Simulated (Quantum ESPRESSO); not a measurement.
# Monolayer T-CdCl2: surface electronic structure, part 2 of 4

Aim: the bands that angle-resolved photoemission would see on monolayer T-CdCl2, and the vacuum level. Spin–orbit coupling is left out of the bands unless a step names it.

Quantum ESPRESSO 7.5; DFT, PBEsol, plane waves, ultrasoft GBRV pseudopotentials, scalar-relativistic.

So far, gap on the k-mesh (eV): step 2 (relaxation) 3.95.

**3. Self-consistent run**

The self-consistent run comes first.

scf.in reads:

```
&control
  calculation = 'scf'
  prefix = 'pes'
  outdir = './tmp'
  pseudo_dir = './pp'
  tprnfor = .true.
/
&system
  ibrav = 0
  nat = 3
  ntyp = 2
  ecutwfc = 40.0
  ecutrho = 200.0
  occupations = 'smearing'
  nbnd = 21
  smearing = 'fd'
  degauss = 0.00147
/
&electrons
  conv_thr = 1.8e-08
  mixing_beta = 0.3
  electron_maxstep = 120
  mixing_mode = 'local-TF'
/
ATOMIC_SPECIES
Cl 35.4500 cl_pbesol_v1.4.uspp.F.UPF
Cd 112.4140 cd_pbesol_v1.uspp.F.UPF
CELL_PARAMETERS angstrom
 3.850000200 0.000000000 0.000000000
 -1.925000100 3.334196430 0.000000000
 0.000000000 0.000000000 17.910000750
ATOMIC_POSITIONS crystal
Cl 0.333333330 0.666666670 0.578871320
Cd 0.666666670 0.333333330 0.500000000
Cl 0.000000000 0.000000000 0.421128680
K_POINTS automatic
12 12 1 0 0 0
```

Run with:

```console
$ OMP_NUM_THREADS=1 mpirun -n 4 pw.x -nk 4 -in scf.in > scf.out
```

What it wrote:

```text
[banner, memory and clock lines left out]
Program PWSCF v.7.5 starts

          URL

     Message from routine setup:
     using ibrav=0 with symmetry is DISCOURAGED, use correct ibrav instead

     G-vector sticks info

     bravais-lattice index     =            0
     lattice parameter (alat)  =       7.2754  a.u.
     unit-cell volume          =    1551.4727 (a.u.)^3
     number of atoms/cell      =            3
     number of atomic types    =            2
     number of electrons       =        26.00
     number of Kohn-Sham states=           21
     kinetic-energy cutoff     =      40.0000  Ry
     charge density cutoff     =     200.0000  Ry
     scf convergence threshold =      1.8E-08
     mixing beta               =       0.3000
     number of iterations used =            8  local-TF  mixing
     Exchange-correlation= SLA  PW   PSX  PSC
                           (   1   4  10   8   0   0   0)

     celldm(1)=   7.275446  celldm(2)=   0.000000  celldm(3)=   0.000000
     celldm(4)=   0.000000  celldm(5)=   0.000000  celldm(6)=   0.000000

     crystal axes: (cart. coord. in units of alat)
               a(1) = (   1.000000   0.000000   0.000000 )
               a(2) = (  -0.500000   0.866025   0.000000 )
               a(3) = (   0.000000   0.000000   4.651948 )

     reciprocal axes: (cart. coord. in units 2 pi/alat)
               b(1) = (  1.000000  0.577351 -0.000000 )
               b(2) = (  0.000000  1.154701  0.000000 )
               b(3) = (  0.000000 -0.000000  0.214964 )

     PseudoPot. # 1 for Cl read from file:
     ./pp/cl_pbesol_v1.4.uspp.F.UPF
     Pseudo is Ultrasoft + core correction, Zval =  7.0
     Generated by new atomic code, or converted to UPF format
     Using radial grid of  909 points,  6 beta functions with:
                l(1) =   0
                l(2) =   0
                l(3) =   1
                l(4) =   1
                l(5) =   2
                l(6) =   2
     Q(r) pseudized with  8 coefficients,  rinner =    1.300   1.300   1.300
                                                       1.300   1.300

     PseudoPot. # 2 for Cd read from file:
     ./pp/cd_pbesol_v1.uspp.F.UPF
     Pseudo is Ultrasoft + core correction, Zval = 12.0
     Generated by new atomic code, or converted to UPF format
     Using radial grid of  889 points,  6 beta functions with:
                l(1) =   0
                l(2) =   0
                l(3) =   1
                l(4) =   1
                l(5) =   2
                l(6) =   2
     Q(r) pseudized with  6 coefficients,  rinner =    1.000   1.000   1.000
                                                       1.000   1.000

     atomic species   valence    mass     pseudopotential
     Cl                7.00    35.45000     Cl( 1.00)
     Cd               12.00   112.41400     Cd( 1.00)

     12 Sym. Ops., with inversion, found ( 6 have fractional translation)

   Cartesian axes

     site n.     atom                  positions (alat units)
         1        Cl     tau(   1) = (  -0.0000000   0.5773500   2.6928793  )
         2        Cd     tau(   2) = (   0.5000000   0.2886750   2.3259740  )
         3        Cl     tau(   3) = (   0.0000000   0.0000000   1.9590687  )

     number of k points=    19  Fermi-Dirac smearing, width (Ry)=  0.0015
                       cart. coord. in units 2pi/alat
        k(    1) = (   0.0000000   0.0000000   0.0000000), wk =   0.0138889
        k(    2) = (   0.0000000   0.0962251   0.0000000), wk =   0.0833333
        k(    3) = (   0.0000000   0.1924502   0.0000000), wk =   0.0833333
        k(    4) = (   0.0000000   0.2886753   0.0000000), wk =   0.0833333
        k(    5) = (   0.0000000   0.3849004   0.0000000), wk =   0.0833333
        k(    6) = (   0.0000000   0.4811254   0.0000000), wk =   0.0833333
        k(    7) = (   0.0000000  -0.5773505   0.0000000), wk =   0.0416667
        k(    8) = (   0.0833333   0.1443376   0.0000000), wk =   0.0833333
        k(    9) = (   0.0833333   0.2405627   0.0000000), wk =   0.1666667
        k(   10) = (   0.0833333   0.3367878   0.0000000), wk =   0.1666667
        k(   11) = (   0.0833333   0.4330129   0.0000000), wk =   0.1666667
        k(   12) = (   0.0833333   0.5292380   0.0000000), wk =   0.1666667
        k(   13) = (   0.1666667   0.2886753   0.0000000), wk =   0.0833333
        k(   14) = (   0.1666667   0.3849004   0.0000000), wk =   0.1666667
        k(   15) = (   0.1666667   0.4811254   0.0000000), wk =   0.1666667
        k(   16) = (   0.1666667   0.5773505   0.0000000), wk =   0.0833333
        k(   17) = (   0.2500000   0.4330129   0.0000000), wk =   0.0833333
        k(   18) = (   0.2500000   0.5292380   0.0000000), wk =   0.1666667
        k(   19) = (   0.3333333   0.5773505   0.0000000), wk =   0.0277778

     Dense  grid:    74277 G-vectors     FFT dimensions: (  36,  36, 160)

     Smooth grid:    53099 G-vectors     FFT dimensions: (  30,  30, 144)

     Check: negative core charge=   -0.000001

     Initial potential from superposition of free atoms

     starting charge      25.4999, renormalised to      26.0000

     negative rho (up, down):  5.086E-02 0.000E+00
     Starting wfcs are   17 randomized atomic wfcs +    4 random wfcs

     per-process dynamical memory:    62.1 Mb

     Self-consistent Calculation

     iteration #  1     ecut=    40.00 Ry     beta= 0.30
     Davidson diagonalization with overlap
     ethr =  1.00E-02,  avg # of iterations =  8.4

     Threshold (ethr) on eigenvalues was too large:
     Diagonalizing with lowered threshold

     Davidson diagonalization with overlap
     ethr =  1.44E-04,  avg # of iterations =  4.9

     negative rho (up, down):  5.046E-02 0.000E+00

     total energy              =    -181.13601093 Ry
     estimated scf accuracy    <       0.03889274 Ry

     iteration #  2     ecut=    40.00 Ry     beta= 0.30
     Davidson diagonalization with overlap
     ethr =  1.50E-04,  avg # of iterations =  1.0

     negative rho (up, down):  4.955E-02 0.000E+00

     total energy              =    -181.12524409 Ry
     estimated scf accuracy    <       0.02457265 Ry

     iteration #  3     ecut=    40.00 Ry     beta= 0.30
     Davidson diagonalization with overlap
     ethr =  9.45E-05,  avg # of iterations =  2.0

     negative rho (up, down):  4.987E-02 0.000E+00

     total energy              =    -181.12901152 Ry
     estimated scf accuracy    <       0.00100447 Ry

     iteration #  4     ecut=    40.00 Ry     beta= 0.30
     Davidson diagonalization with overlap
     ethr =  3.86E-06,  avg # of iterations =  5.6

     negative rho (up, down):  5.142E-02 0.000E+00

     total energy              =    -181.12885367 Ry
     estimated scf accuracy    <       0.00056068 Ry

     iteration #  5     ecut=    40.00 Ry     beta= 0.30
     Davidson diagonalization with overlap
     ethr =  2.16E-06,  avg # of iterations =  3.6

     negative rho (up, down):  5.145E-02 0.000E+00

     total energy              =    -181.12892193 Ry
     estimated scf accuracy    <       0.00010760 Ry

     iteration #  6     ecut=    40.00 Ry     beta= 0.30
     Davidson diagonalization with overlap
     ethr =  4.14E-07,  avg # of iterations =  4.4

     negative rho (up, down):  5.179E-02 0.000E+00

     total energy              =    -181.12891873 Ry
     estimated scf accuracy    <       0.00006049 Ry

     iteration #  7     ecut=    40.00 Ry     beta= 0.30
     Davidson diagonalization with overlap
     ethr =  2.33E-07,  avg # of iterations =  2.6

     negative rho (up, down):  5.174E-02 0.000E+00

     total energy              =    -181.12892438 Ry
     estimated scf accuracy    <       0.00002310 Ry

     iteration #  8     ecut=    40.00 Ry     beta= 0.30
     Davidson diagonalization with overlap
     ethr =  8.88E-08,  avg # of iterations =  1.9

     negative rho (up, down):  4.990E-02 0.000E+00

     total energy              =    -181.12889765 Ry
     estimated scf accuracy    <       0.00001487 Ry

     iteration #  9     ecut=    40.00 Ry     beta= 0.30
     Davidson diagonalization with overlap
     ethr =  5.72E-08,  avg # of iterations =  5.4

     negative rho (up, down):  4.966E-02 0.000E+00

     total energy              =    -181.12889954 Ry
     estimated scf accuracy    <       0.00000299 Ry

     iteration # 10     ecut=    40.00 Ry     beta= 0.30
     Davidson diagonalization with overlap
     ethr =  1.15E-08,  avg # of iterations =  1.4

     negative rho (up, down):  4.937E-02 0.000E+00

     total energy              =    -181.12889747 Ry
     estimated scf accuracy    <       0.00000278 Ry

     iteration # 11     ecut=    40.00 Ry     beta= 0.30
     Davidson diagonalization with overlap
     ethr =  1.07E-08,  avg # of iterations =  2.2

     negative rho (up, down):  4.935E-02 0.000E+00

     total energy              =    -181.12889823 Ry
     estimated scf accuracy    <       0.00000016 Ry

     iteration # 12     ecut=    40.00 Ry     beta= 0.30
     Davidson diagonalization with overlap
     ethr =  5.97E-10,  avg # of iterations =  4.1

     negative rho (up, down):  4.930E-02 0.000E+00

     total energy              =    -181.12889829 Ry
     estimated scf accuracy    <       0.00000008 Ry

     iteration # 13     ecut=    40.00 Ry     beta= 0.30
     Davidson diagonalization with overlap
     ethr =  2.95E-10,  avg # of iterations =  2.1

     negative rho (up, down):  4.929E-02 0.000E+00

     End of self-consistent calculation

          k = 0.0000 0.0000 0.0000 (  6663 PWs)   bands (ev):

   -18.0231 -17.4233 -10.8320 -10.8320 -10.6205 -10.3731 -10.3731  -7.0477
    -5.0731  -5.0512  -5.0512  -4.4306  -4.4306  -0.4818   1.6409   3.0148
     3.2456   4.0891   4.6937   4.6937   5.1446

          k = 0.0000 0.0962 0.0000 (  6669 PWs)   bands (ev):

   -17.9931 -17.4220 -10.8172 -10.8100 -10.6024 -10.3808 -10.3747  -7.0776
    -5.2205  -5.1076  -5.0404  -4.5857  -4.4395  -0.2863   1.8838   3.0843
     3.3292   4.0097   4.6073   4.8064   5.2063

          k = 0.0000 0.1925 0.0000 (  6639 PWs)   bands (ev):

   -17.9089 -17.4193 -10.7804 -10.7484 -10.5518 -10.4010 -10.3737  -7.1748
    -5.6188  -5.2663  -5.0097  -4.8952  -4.4560   0.1522   2.4143   3.2433
     3.5784   3.8418   4.7037   5.0808   5.3841

          k = 0.0000 0.2887 0.0000 (  6637 PWs)   bands (ev):

   -17.7880 -17.4172 -10.7421 -10.6710 -10.4737 -10.4218 -10.3556  -7.3417
    -6.1009  -5.4883  -5.3410  -4.8109  -4.4680   0.5097   2.6016   3.6629
     3.9860   4.1578   4.9974   5.3420   5.5855

          k = 0.0000 0.3849 0.0000 (  6611 PWs)   bands (ev):

   -17.6571 -17.4198 -10.7214 -10.6352 -10.4200 -10.3631 -10.3138  -7.5327
    -6.5848  -5.7122  -5.5654  -4.6945  -4.4739   0.5599   2.5837   4.3137
     4.4479   4.8319   5.3991   5.4428   5.4928

          k = 0.0000 0.4811 0.0000 (  6618 PWs)   bands (ev):

   -17.5454 -17.4336 -10.7171 -10.6500 -10.4010 -10.2678 -10.2453  -7.6739
    -6.9594  -5.8770  -5.6630  -4.6125  -4.4762   0.4473   2.5754   4.7514
     5.0063   5.3413   5.4284   5.5472   6.0047

          k = 0.0000-0.5774 0.0000 (  6636 PWs)   bands (ev):

   -17.4781 -17.4642 -10.7175 -10.6625 -10.3920 -10.2479 -10.1926  -7.7236
    -7.1033  -5.9377  -5.6883  -4.5835  -4.4768   0.3876   2.5636   4.8593
     5.0852   5.4093   5.8672   5.9886   6.3336

          k = 0.0833 0.1443 0.0000 (  6645 PWs)   bands (ev):

   -17.9360 -17.4200 -10.7917 -10.7669 -10.5690 -10.3936 -10.3760  -7.1412
    -5.4426  -5.3182  -4.9916  -4.7395  -4.5038   0.0309   2.2978   3.1879
     3.4957   3.8403   4.6516   4.9529   5.3782

          k = 0.0833 0.2406 0.0000 (  6629 PWs)   bands (ev):

[...]
3.8285   3.9126   4.8762   5.1001   5.7462

          k = 0.0833 0.3368 0.0000 (  6625 PWs)   bands (ev):

[...]
4.2730   4.4435   5.2171   5.2400   5.7097

          k = 0.0833 0.4330 0.0000 (  6620 PWs)   bands (ev):

[...]
4.6881   5.0930   5.3343   5.5664   5.7376

          k = 0.0833 0.5292 0.0000 (  6613 PWs)   bands (ev):

[...]
5.1322   5.2125   5.6743   5.9176   6.3406

          k = 0.1667 0.2887 0.0000 (  6623 PWs)   bands (ev):

[...]
4.2347   4.2521   5.1419   5.1532   5.7989

          k = 0.1667 0.3849 0.0000 (  6640 PWs)   bands (ev):

[...]
4.6894   4.8233   5.3577   5.4994   5.6775

          k = 0.1667 0.4811 0.0000 (  6615 PWs)   bands (ev):

[...]
5.0911   5.2078   5.6014   5.8594   6.1230

          k = 0.1667 0.5774 0.0000 (  6610 PWs)   bands (ev):

   -17.4560 -17.4554 -10.6573 -10.5895 -10.3878 -10.2957 -10.2468  -7.7352
    -6.9038  -6.2340  -5.7993  -4.6982  -4.5826   0.7197   3.2439   4.6475
     5.2332   5.2984   5.8652   5.9753   6.6471

          k = 0.2500 0.4330 0.0000 (  6609 PWs)   bands (ev):

   -17.5224 -17.4214 -10.6498 -10.5303 -10.4023 -10.3685 -10.2881  -7.6836
    -6.6264  -6.3602  -5.7217  -4.8290  -4.5636   0.8791   3.8125   3.9561
     5.0780   5.2139   5.6169   5.9123   6.0707

          k = 0.2500 0.5292 0.0000 (  6622 PWs)   bands (ev):

   -17.4619 -17.4316 -10.6048 -10.5324 -10.3824 -10.3445 -10.2933  -7.7409
    -6.6809  -6.4313  -5.9680  -4.7681  -4.6066   0.9120   3.8215   4.2992
     5.2084   5.5426   5.8880   6.0327   6.6849

          k = 0.3333 0.5774 0.0000 (  6621 PWs)   bands (ev):

   -17.4375 -17.4375 -10.5403 -10.5403 -10.3626 -10.3626 -10.3249  -7.7565
    -6.5221  -6.5221  -6.1849  -4.6939  -4.6939   0.9776   4.1696   4.1696
     5.1788   5.7144   6.0518   6.0518   6.9247

     the Fermi energy is    -2.3808 ev

!    total energy              =    -181.12889832 Ry
     estimated scf accuracy    <       0.00000001 Ry
     smearing contrib. (-TS)   =       0.00000000 Ry
     internal energy E=F+TS    =    -181.12889832 Ry

     The total energy is F=E-TS. E is the sum of the following terms:
     one-electron contribution =    -666.13992410 Ry
     hartree contribution      =     342.58917532 Ry
     xc contribution           =     -57.77818705 Ry
     ewald contribution        =     200.20003751 Ry

     convergence has been achieved in  13 iterations

     negative rho (up, down):  4.929E-02 0.000E+00

     Forces acting on atoms (cartesian axes, Ry/au):

     atom    1 type  1   force =     0.00000000    0.00000000    0.00109873
     atom    2 type  2   force =     0.00000000    0.00000000    0.00000000
     atom    3 type  1   force =     0.00000000    0.00000000   -0.00109873

     Total force =     0.001554     Total SCF correction =     0.000021

     XML data file, charge density, pseudopotentials, collected wavefunctions

                                        0.00s GPU  (     302 calls)
```

The job ended after 43 s (4 MPI ranks of Intel Xeon at 2.70GHz, shared host).

This step gave:

* free energy: -2464.3842 eV

**4. Planar potential and vacuum level**

pp.x writes the bare plus Hartree potential and average.x takes its planar mean, whose flat part in the vacuum is the vacuum level.

pp.in reads:

```
&inputpp
  prefix = 'pes'
  outdir = './tmp'
  filplot = 'v.dat'
  plot_num = 11
/
```

average.in reads:

```
1
v.dat
1.0
400
3
3.779
```

Run with:

```console
$ OMP_NUM_THREADS=1 pp.x -in pp.in > pp.out
$ OMP_NUM_THREADS=1 average.x < average.in > average.out
```

What it wrote:

```text
[banner, memory and clock lines left out]
Program POST-PROC v.7.5 starts

          URL

     ./tmp/pes.save/

     IMPORTANT: XC functional enforced from input :
     Exchange-correlation= PBESOL
                           (   1   4  10   8   0   0   0)
     Any further DFT definition will be discarded
     Please, verify this is what you really want

     G-vector sticks info

     Check: negative core charge=   -0.000001

     negative rho (up, down):  4.929E-02 0.000E+00

     Calling punch_plot, plot_num =  11
     Writing data to file  v.dat
     Message from routine chdens:
     namelist plot not found or invalid, exiting
```

It took 4.5 s on 1 MPI rank.

Numbers from this step:

| Property | Result |
| --- | --- |
| ionisation potential, upper face | 7.944 eV |
| upper vacuum level less the lowest empty level (Kohn–Sham affinity) | 3.995 eV |
| ionisation potential, lower face | 7.944 eV |

From the valence-band maximum. Table of planar mean, electrostatic potential by z:

```
z (Å)  planar mean, electrostatic potential (eV)
    0                                       7.94
    1                                       7.94
    2                                       7.94
    3                                       7.94
    4                                       7.94
    5                                       7.94
    6                                       7.75
    7                                       2.20
    8                                      -2.68
    9                                      -4.59
   10                                      -3.91
   11                                       3.68
   12                                       7.80
   13                                       7.94
   14                                       7.94
   15                                       7.94
   16                                       7.94
   17                                       7.94
```

(Part 2 of 4 ends here.)

[Logs are printed without paths, hosts, clocks, repeated set-up lines and the standing remarks that a program may print on its own settings, such as how far it seeks lower states.]

[Hosts, paths, dates, database ids (printed as entryN), source tags and the programs' standing remarks are cut or masked in the printed files.]

[Maps of the electrostatic potential energy from the unnamed code leave out the sawtooth potential of an applied field or a dipole correction, so their vacuum need not be flat; work functions include it.]
